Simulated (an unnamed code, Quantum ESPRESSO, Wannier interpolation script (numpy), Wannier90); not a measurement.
## CdTe: topological class of the filled bands

Do the filled bands of CdTe carry a topological index?

Program: the unnamed code. Level of theory: PBE, plane waves, spinors with spin–orbit coupling. Results are calculated unless marked as measured.

## Step 1: Starting point

The structure is hexagonal, space group P6_3mc (No. 186). Conventional cell: a = 4.633 Å, b = 4.633 Å, c = 7.602 Å, α = 90.00°, β = 90.00°, γ = 120.00°. Nearest to Cd lie 4 Te at 2.84 to 2.85 Å. Nearest to Te lie 4 Cd at 2.84 to 2.85 Å. Farther neighbours and most contacts between anions are not listed.

The cell is taken from the Materials Project. The cell comes from a database of computed structures and need not be a phase that has been made.

## Step 2: SCF on spinors, the unnamed code

Spin–orbit coupling can change the order of the bands, so the run uses two-component states.

Contents of input.yaml:

```yaml
crystal:
  lattice:
    - [4.6332671542, 0.0, 0.0]
    - [-2.3166335771, 4.012527058, 0.0]
    - [0.0, 0.0, 7.60243218]
  atoms:
    - { symbol: Cd, position: [0.33333333, 0.66666667, 0.00036456] }
    - { symbol: Cd, position: [0.66666667, 0.33333333, 0.50036456] }
    - { symbol: Te, position: [0.33333333, 0.66666667, 0.37463544] }
    - { symbol: Te, position: [0.66666667, 0.33333333, 0.87463544] }
kpoints:
  mp_grid: { grid: [4, 4, 3] }
  band_path:
    path:
      - [0.0, 0.0, 0.0]
      - [0.5, 0.0, 0.0]
      - [0.3333333333, 0.3333333333, 0.0]
      - [0.0, 0.0, 0.0]
      - [0.0, 0.0, 0.5]
      - [0.5, 0.0, 0.5]
    npoints: 15
scf:
  occupations: { method: fermi_dirac, width: 0.05 }
  n_extra_bands: 6
  max_iter: 120
hamiltonian:
  xc: pbe
  pseudopotentials: { kind: nc_fr }
magnetization:
  noncollinear: true
  spin_orbit: true
basis:
  ecutwfc: 970.0
output:
  write_bands: true
  eigenvalues: true
checkpoint:
  write: ck
```

Started as:

```sh
> dft run input.yaml --threads 4 --pin off --max-ram 9216MiB --backend cpu --events-out ev --progress --plain --runs-dir out
```

Numbers of over 12 decimals in the logs are rounded to 6 here.

The log of the run:

```text
Warning: basis.ecutwfc = 970 eV is below the records' recommended 1387.780699 eV, and the density's cutoff is lower with it unless basis.ecutrho_ratio is high enough to keep the records' density cutoff: compare with a run at a higher cutoff
scf.n_extra_bands = 6 over 72 filled bands (N_el = 72.0): the run solves 78 bands
Engine: dft, aarch64-unknown-linux-gnu
Pseudopotentials: kind: nc_fr
[...]
k-point 0: bands = [... 68 lower, 7.3828, 7.3828, 7.4320, 7.4320, 7.8507, 7.8507, 8.7764, 8.7764, ... 2 higher]
  k-point 1: bands = [... 68 lower, 6.8355, 6.8355, 7.2178, 7.2178, 8.9769, 8.9769, 9.0568, 9.0568, ... 2 higher]
  k-point 2: bands = [... 68 lower, 6.4204, 6.4799, 6.9338, 6.9511, 9.3979, 9.4892, 9.7865, 9.9194, ... 2 higher]
  k-point 7: bands = [... 68 lower, 5.5188, 5.5962, 6.1923, 6.1970, 9.9124, 9.9746, 10.4842, 10.6133, ... 2 higher]
[key lines of the parts left out:]
SCF converged after 9 iterations
Magnetization: |M| = 0.0000 μB,  M = (+0.0000, +0.0000, +0.0000) μB
Free energy (F): -15241.108423 eV
Fermi energy:    7.649967 eV
```

Wall time 1.9 min (4 threads of Arm Neoverse V2, shared host); peak memory 3.5 GiB.

This step gave:

- Fermi energy: 7.650 eV
- gap, the smaller of mesh and path: 0.419 eV

The run, held to time reversal, converged; its Fermi energy lies at 7.65 eV on this program's zero.

The cutoff lies under the one recommended for these potentials, to save time; total energies need not be converged at it.

## Step 3: Topological invariants

The run restarts from the converged density, follows the filled states over planes of the zone, and reads parities where the symmetry of the state allows it.

input.yaml, the sections that differ from step 2:

```yaml
kpoints:
  mp_grid: { grid: [4, 4, 3] }
checkpoint:
  read: ck
output:
  topological_invariants: true
# crystal, scf, hamiltonian, magnetization, basis: as in step 2
```

The log of the run:

```text
[...]
Crystal: 4 atoms, lattice volume = 141.338 Å³
Basis set: ecut = 970 eV, 9717 PW (Γ)
Bands: 78, of which v1, the nominal top of the filled ones, is band 72 counted from 1 (71 counted from 0)
Symmetry: 12 space group operations + 12 with time reversal
[...]
k-points: 8 of 48 (time reversal used)
[...]
Z2 = 0;(000)
  bands 72 and 73 are separated throughout the zone, as estimated from the states at the SCF's k-points
  smallest direct gap kept (no minimum is searched for): 0.4186 eV, known to 2.8e-4 eV, at k = (0.0000, 0.0000, 0.0000) in reciprocal vectors
  plane       ν
  k1 = 0      0
  k1 = 1/2    0
  k2 = 0      0
  k2 = 1/2    0
  k3 = 0      0
  k3 = 1/2    0
[key lines of the parts left out:]
Converged-ψ floor refinement (derivative, response, wavefunction or occupation consumer): ⟨swp⟩=5.2  Hψ=3994  notcnv=0
SCF converged after 3 iterations
Magnetization: |M| = 0.0000 μB,  M = (+0.0000, +0.0000, +0.0000) μB
Free energy (F): -15241.108423 eV
Fermi energy:    7.649955 eV
```

The job ended after 2.6 min (4 threads; peak memory 2.4 GiB).

Planes of the zone:

```csv
normal,place,result
b1,centre,ν = 0
b1,face,ν = 0
b2,centre,ν = 0
b2,face,ν = 0
b3,centre,ν = 0
b3,face,ν = 0
```

These indices vanish; phases protected by mirrors or rotations are not tested by them.

## Step 4: Outcome

* direct gap between filled and empty bands: open
* Z₂ indices: 0;(000)

What this shows: These indices vanish; phases protected by mirrors or rotations are not tested by them. The cell comes from a database of computed structures and need not be a phase that has been made.

[Logs and program files are shortened in this print: banners, set-up blocks, solver, clock and traceback lines can be left out without a mark of their own.]

[Logs are printed without paths, hosts, clocks, repeated set-up lines and the standing remarks that a program may print on its own settings, such as how far it seeks lower states.]

[Hosts, paths, dates, database ids (printed as entryN), source tags and the programs' standing remarks are cut or masked in the printed files.]

[Where a cell is said to come from a database of computed structures, the database is the Materials Project.]

[Lattice constants of own cells that a recipe calls measured were typed without a cited source.]

[This study's Quantum ESPRESSO runs used version 7.5.]
